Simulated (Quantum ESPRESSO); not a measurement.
# Band extrema and thermoelectric coefficients of Si

Aim: where do the bands of Si have their extrema, how heavy are electrons and holes, and what Seebeck coefficient follows?

Method: DFT PBEsol, scalar-relativistic, plane waves, GBRV ultrasoft pseudopotentials, in Quantum ESPRESSO 7.5.

The experiments to compare with:

“Enhanced near-infrared absorber: two-step fabricated structured black silicon and its device application” (2018, pmc:6179974) reports for Si, diamond cubic, by absorptance spectroscopy with Tauc analysis (unstructured n-type silicon wafer, reference for black silicon, 300 K): band gap (indirect optical gap from Tauc plot of Kubelka-Munk function) 1.12 eV [Extrapolated Tauc tangent of Kubelka-Munk function at room temperature; phonon-assisted …].

## 1. The structure

It takes space group Fd-3m (No. 227, cubic). Conventional cell: a = 5.431 Å, b = 5.431 Å, c = 5.431 Å, α = 90.00°, β = 90.00°, γ = 90.00°. Si has 4 Si at 2.35 Å nearest.

## 2. A first look on a coarse mesh

A coarse mesh with broad smearing shows cheaply whether there is a gap and how far the cell is from rest. The later settings follow from it.

The input, probe.in:

```
&CONTROL
  calculation = 'scf'
  prefix      = 'x'
  outdir      = './tmp'
  pseudo_dir  = './pseudo'
  tprnfor     = .true.
  tstress     = .true.
  verbosity   = 'high'
/
&SYSTEM
  ibrav       = 0
  nat         = 2
  ntyp        = 1
  ecutwfc     = 40.0
  ecutrho     = 240.0
  occupations = 'smearing'
  smearing    = 'gaussian'
  degauss     = 0.01
/
&ELECTRONS
  conv_thr         = 1.0d-07
  mixing_beta      = 0.7
  electron_maxstep = 100
/
ATOMIC_SPECIES
 Si     28.0850  Si.upf
CELL_PARAMETERS angstrom
     0.000000000    2.715500000    2.715500000
     2.715500000    0.000000000    2.715500000
     2.715500000    2.715500000    0.000000000
ATOMIC_POSITIONS crystal
 Si     0.000000000   0.000000000   0.000000000
 Si     0.250000000   0.250000000   0.250000000
K_POINTS automatic
 6 6 6 0 0 0
```

Started as:

```sh
$ OMP_NUM_THREADS=1 mpirun -n 4 pw.x -nk 4 -in probe.in > probe.out
```

Output:

```text
Program PWSCF v.7.5

     This program is part of the open-source Quantum ESPRESSO suite
     for quantum simulation of materials; please cite
         "P. Giannozzi et al., J. Phys.:Condens. Matter 21 395502 (2009);
         "P. Giannozzi et al., J. Phys.:Condens. Matter 29 465901 (2017);
         "P. Giannozzi et al., J. Chem. Phys. 152 154105 (2020);
     in publications or presentations arising from this work. More details at

     Message from routine setup:
     using ibrav=0 with symmetry is DISCOURAGED, use correct ibrav instead

     G-vector sticks info
     --------------------
     sticks:   dense  smooth     PW     G-vecs:    dense   smooth      PW
     Sum         859     583    187                16889     9257    1639

     Using Slab Decomposition

     bravais-lattice index     =            0
     lattice parameter (alat)  =       7.2571  a.u.
     unit-cell volume          =     270.2564 (a.u.)^3
     number of atoms/cell      =            2
     number of atomic types    =            1
     number of electrons       =         8.00
     number of Kohn-Sham states=            8
     kinetic-energy cutoff     =      40.0000  Ry
     charge density cutoff     =     240.0000  Ry
     scf convergence threshold =      1.0E-07
     mixing beta               =       0.7000
     number of iterations used =            8  plain     mixing
     Exchange-correlation= SLA  PW   PSX  PSC
                           (   1   4  10   8   0   0   0)

     celldm(1)=   7.257109  celldm(2)=   0.000000  celldm(3)=   0.000000
     celldm(4)=   0.000000  celldm(5)=   0.000000  celldm(6)=   0.000000

     crystal axes: (cart. coord. in units of alat)
               a(1) = (   0.000000   0.707107   0.707107 )
               a(2) = (   0.707107   0.000000   0.707107 )
               a(3) = (   0.707107   0.707107   0.000000 )

     reciprocal axes: (cart. coord. in units 2 pi/alat)
               b(1) = ( -0.707107  0.707107  0.707107 )
               b(2) = (  0.707107 -0.707107  0.707107 )
               b(3) = (  0.707107  0.707107 -0.707107 )

     PseudoPot. # 1 for Si read from file:
     ./pseudo/Si.upf
     Pseudo is Ultrasoft + core correction, Zval =  4.0
     Using radial grid of  899 points,  6 beta functions with:
                l(1) =   0
                l(2) =   0
                l(3) =   1
                l(4) =   1
                l(5) =   2
                l(6) =   2
     Q(r) pseudized with  8 coefficients,  rinner =    0.900   0.900   0.900
                                                       0.900   0.900

     atomic species   valence    mass     pseudopotential
     Si                4.00    28.08500     Si( 1.00)

     48 Sym. Ops., with inversion, found (24 have fractional translation)

                                    s                        frac. trans.

      isym =  1     identity

 cryst.   s( 1) = (     1          0          0      )
                  (     0          1          0      )
                  (     0          0          1      )

 cart.    s( 1) = (  1.0000000 -0.0000000  0.0000000 )
                  ( -0.0000000  1.0000000  0.0000000 )
                  ( -0.0000000  0.0000000  1.0000000 )

      isym =  2     180 deg rotation - cart. axis [0,0,1]

 cryst.   s( 2) = (     0          1         -1      )
                  (     1          0         -1      )
                  (     0          0         -1      )

 cart.    s( 2) = ( -1.0000000  0.0000000  0.0000000 )
                  (  0.0000000 -1.0000000  0.0000000 )
                  (  0.0000000 -0.0000000  1.0000000 )

      isym =  3     180 deg rotation - cart. axis [0,1,0]

 cryst.   s( 3) = (     0         -1          1      )
                  (     0         -1          0      )
                  (     1         -1          0      )

 cart.    s( 3) = ( -1.0000000 -0.0000000 -0.0000000 )
                  (  0.0000000  1.0000000 -0.0000000 )
                  (  0.0000000  0.0000000 -1.0000000 )

      isym =  4     180 deg rotation - cart. axis [1,0,0]

 cryst.   s( 4) = (    -1          0          0      )
                  (    -1          0          1      )
                  (    -1          1          0      )

 cart.    s( 4) = (  1.0000000  0.0000000 -0.0000000 )
                  ( -0.0000000 -1.0000000 -0.0000000 )
                  ( -0.0000000 -0.0000000 -1.0000000 )

      isym =  5     180 deg rotation - cart. axis [1,1,0]

 cryst.   s( 5) = (    -1          0          1      )    f =( -0.2500000 )
                  (     0         -1          1      )       ( -0.2500000 )
                  (     0          0          1      )       ( -0.2500000 )

 cart.    s( 5) = ( -0.0000000  1.0000000 -0.0000000 )    f =( -0.3535534 )
                  (  1.0000000 -0.0000000 -0.0000000 )       ( -0.3535534 )
                  (  0.0000000 -0.0000000 -1.0000000 )       ( -0.3535534 )

      isym =  6     180 deg rotation - cart. axis [1,-1,0]

 cryst.   s( 6) = (     0         -1          0      )    f =( -0.2500000 )
                  (    -1          0          0      )       ( -0.2500000 )
                  (     0          0         -1      )       ( -0.2500000 )

 cart.    s( 6) = (  0.0000000 -1.0000000 -0.0000000 )    f =( -0.3535534 )
                  ( -1.0000000  0.0000000 -0.0000000 )       ( -0.3535534 )
                  ( -0.0000000  0.0000000 -1.0000000 )       ( -0.3535534 )

      isym =  7      90 deg rotation - cart. axis [0,0,-1]

 cryst.   s( 7) = (     0          1          0      )    f =( -0.2500000 )
                  (     0          1         -1      )       ( -0.2500000 )
                  (    -1          1          0      )       ( -0.2500000 )

 cart.    s( 7) = (  0.0000000  1.0000000  0.0000000 )    f =( -0.3535534 )
                  ( -1.0000000 -0.0000000  0.0000000 )       ( -0.3535534 )
                  ( -0.0000000 -0.0000000  1.0000000 )       ( -0.3535534 )

      isym =  8      90 deg rotation - cart. axis [0,0,1]

 cryst.   s( 8) = (     1          0         -1      )    f =( -0.2500000 )
                  (     1          0          0      )       ( -0.2500000 )
                  (     1         -1          0      )       ( -0.2500000 )

 cart.    s( 8) = ( -0.0000000 -1.0000000  0.0000000 )    f =( -0.3535534 )
                  (  1.0000000  0.0000000  0.0000000 )       ( -0.3535534 )
                  (  0.0000000  0.0000000  1.0000000 )       ( -0.3535534 )

      isym =  9     180 deg rotation - cart. axis [1,0,1]

 cryst.   s( 9) = (    -1          1          0      )    f =( -0.2500000 )
[...]
occupation numbers
     1.0000   0.9984   0.9984   0.9984   0.0000   0.0000   0.0000   0.0000

          k = 0.1179 0.1179-0.1179 (  1167 PWs)   bands (ev):

    -5.4721   3.7538   5.6987   5.6987   8.4405   9.3227   9.3227  11.5466

     occupation numbers
     1.0000   1.0000   1.0000   1.0000   0.0000   0.0000   0.0000   0.0000

          k = 0.2357 0.2357-0.2357 (  1149 PWs)   bands (ev):

    -4.4516   0.7874   5.1471   5.1471   7.8430   9.6061   9.6061  13.8605

     occupation numbers
     1.0000   1.0000   1.0000   1.0000   0.0000   0.0000   0.0000   0.0000

          k =-0.3536-0.3536 0.3536 (  1158 PWs)   bands (ev):

    -3.4863  -0.8608   4.9492   4.9492   7.6164   9.4314   9.4314  13.6699

     occupation numbers
     1.0000   1.0000   1.0000   1.0000   0.0000   0.0000   0.0000   0.0000

          k = 0.2357 0.0000-0.0000 (  1162 PWs)   bands (ev):

    -5.3489   4.1107   4.9462   4.9462   7.7797  10.3764  10.4651  10.4651

     occupation numbers
     1.0000   1.0000   1.0000   1.0000   0.0000   0.0000   0.0000   0.0000

          k = 0.3536 0.1179-0.1179 (  1151 PWs)   bands (ev):

    -4.5303   1.6996   4.1360   4.3910   8.0368  10.1456  10.6111  11.1876

     occupation numbers
     1.0000   1.0000   1.0000   1.0000   0.0000   0.0000   0.0000   0.0000

          k =-0.2357-0.4714 0.4714 (  1153 PWs)   bands (ev):

    -3.3292  -0.4856   3.3454   4.3632   8.1074  10.2050  10.7220  12.4973

     occupation numbers
     1.0000   1.0000   1.0000   1.0000   0.0000   0.0000   0.0000   0.0000

          k =-0.1179-0.3536 0.3536 (  1156 PWs)   bands (ev):

    -3.7182   0.1191   3.0699   4.8477   8.5290  10.2034  10.3293  13.3569

     occupation numbers
     1.0000   1.0000   1.0000   1.0000   0.0000   0.0000   0.0000   0.0000

          k = 0.0000-0.2357 0.2357 (  1147 PWs)   bands (ev):

[...]
occupation numbers
[...]
k = 0.4714 0.0000-0.0000 (  1150 PWs)   bands (ev):

[...]
occupation numbers
[...]
k =-0.1179-0.5893 0.5893 (  1149 PWs)   bands (ev):

[...]
occupation numbers
[...]
k =-0.0000-0.4714 0.4714 (  1141 PWs)   bands (ev):

[...]
occupation numbers
[...]
k =-0.7071 0.0000 0.0000 (  1162 PWs)   bands (ev):

    -1.6762  -1.6762   3.2787   3.2787   6.7483   6.7483  16.2054  16.2054

     occupation numbers
     1.0000   1.0000   1.0000   1.0000   0.0006   0.0006   0.0000   0.0000

          k =-0.2357-0.4714 0.7071 (  1151 PWs)   bands (ev):

    -3.5356   0.5006   2.5362   3.8297   8.9315   9.7689  10.3321  13.1742

     occupation numbers
     1.0000   1.0000   1.0000   1.0000   0.0000   0.0000   0.0000   0.0000

          k =-0.1179-0.3536 0.5893 (  1152 PWs)   bands (ev):

    -2.5420  -0.7076   2.0931   3.3553   9.4179   9.6440  12.1758  12.6087

     occupation numbers
     1.0000   1.0000   1.0000   1.0000   0.0000   0.0000   0.0000   0.0000

          k =-0.7071 0.2357 0.0000 (  1154 PWs)   bands (ev):

    -1.5522  -1.5522   2.4598   2.4598   8.8135   8.8135  12.8535  12.8535

     occupation numbers
     1.0000   1.0000   1.0000   1.0000   0.0000   0.0000   0.0000   0.0000

     the Fermi energy is     6.4372 ev

!    total energy              =     -19.11811408 Ry
     estimated scf accuracy    <          6.4E-09 Ry
     smearing contrib. (-TS)   =      -0.00000218 Ry
     internal energy E=F+TS    =     -19.11811190 Ry

     The total energy is F=E-TS. E is the sum of the following terms:
     one-electron contribution =       5.10760300 Ry
     hartree contribution      =       1.09917292 Ry
     xc contribution           =      -8.52903724 Ry
     ewald contribution        =     -16.79585058 Ry

     convergence has been achieved in   5 iterations

     Forces acting on atoms (cartesian axes, Ry/au):

     atom    1 type  1   force =     0.00000000   -0.00000000    0.00000000
     atom    2 type  1   force =    -0.00000000    0.00000000   -0.00000000
     The non-local contrib.  to forces
     atom    1 type  1   force =     0.00000000   -0.00000000   -0.00000000
     atom    2 type  1   force =     0.00000000    0.00000000   -0.00000000
     The ionic contribution  to forces
     atom    1 type  1   force =     0.00000000    0.00000000    0.00000000
     atom    2 type  1   force =     0.00000000   -0.00000000    0.00000000
     The local contribution  to forces
     atom    1 type  1   force =     0.00000000    0.00000000    0.00000000
     atom    2 type  1   force =     0.00000000   -0.00000000    0.00000000
     The core correction contribution to forces
     atom    1 type  1   force =    -0.00000000   -0.00000000   -0.00000000
     atom    2 type  1   force =    -0.00000000    0.00000000   -0.00000000
     The Hubbard contrib.    to forces
     atom    1 type  1   force =     0.00000000    0.00000000    0.00000000
     atom    2 type  1   force =     0.00000000    0.00000000    0.00000000
     The SCF correction term to forces
     atom    1 type  1   force =    -0.00000000   -0.00000000   -0.00000000
     atom    2 type  1   force =     0.00000000   -0.00000000    0.00000000

     Total force =     0.000000     Total SCF correction =     0.000000

     Computing stress (Cartesian axis) and pressure

          total   stress  (Ry/bohr**3)                   (kbar)     P=        1.32
   0.00000897   0.00000000  -0.00000000            1.32        0.00       -0.00
   0.00000000   0.00000897   0.00000000            0.00        1.32        0.00
   0.00000000  -0.00000000   0.00000897            0.00       -0.00        1.32

     kinetic stress (kbar)   2193.30      0.00      0.00
                                0.00   2193.30      0.00
                                0.00      0.00   2193.30

     local   stress (kbar)   -288.74      0.00      0.00
                                0.00   -288.74      0.00
                                0.00      0.00   -288.74

     nonloc. stress (kbar)   1939.71     -0.00     -0.00
                               -0.00   1939.71     -0.00
                               -0.00     -0.00   1939.71

     hartree stress (kbar)    199.43      0.00      0.00
                                0.00    199.43     -0.00
                                0.00     -0.00    199.43

     exc-cor stress (kbar)    993.65      0.00     -0.00
                                0.00    993.65     -0.00
                               -0.00     -0.00    993.65

     corecor stress (kbar)  -1988.62     -0.00      0.00
                               -0.00  -1988.62      0.00
                                0.00      0.00  -1988.62

     ewald   stress (kbar)  -3047.42     -0.00     -0.00
                               -0.00  -3047.42      0.00
                               -0.00      0.00  -3047.42

     hubbard stress (kbar)      0.00      0.00      0.00
                                0.00      0.00      0.00
                                0.00      0.00      0.00

     DFT-D   stress (kbar)      0.00      0.00      0.00
[...]
XDM     stress (kbar)      0.00      0.00      0.00
[...]
dft-nl  stress (kbar)      0.00      0.00      0.00
                                0.00      0.00      0.00
                                0.00      0.00      0.00

     TS-vdW  stress (kbar)      0.00      0.00      0.00
                                0.00      0.00      0.00
                                0.00      0.00      0.00

     MDB     stress (kbar)      0.00      0.00      0.00
                                0.00      0.00      0.00
                                0.00      0.00      0.00

     3D-RISM stress (kbar)      0.00      0.00      0.00
                                0.00      0.00      0.00
                                0.00      0.00      0.00

     Writing all to output data dir ./tmp/x.save/ :
     XML data file, charge density, pseudopotentials, collected wavefunctions

   JOB DONE.
```

The job ended after 1.6 s (4 MPI ranks of Arm Neoverse V1, shared host; peak memory 0.08 GiB; 5.9 s of CPU time).

Numbers from this step:

```yaml
free_energy: -260.1152 eV
energy_per_atom: -130.0576 eV
volume_per_atom: 20.02 Å³
pressure: 0.132 GPa
gap_on_the_ground_state_mesh: 0.5940 eV
```

The cell starts near rest (0.1 GPa), and the mesh shows a gap of 0.59 eV.

(Part 1 of 5 ends here.)

[Launcher and loader lines and one remark on files are left out of these logs.]

[Logs are printed without paths, hosts, clocks, repeated set-up lines and the standing remarks that a program may print on its own settings, such as how far it seeks lower states.]

[Hosts, paths, dates, database ids (printed as entryN), source tags and the programs' standing remarks are cut or masked in the printed files.]
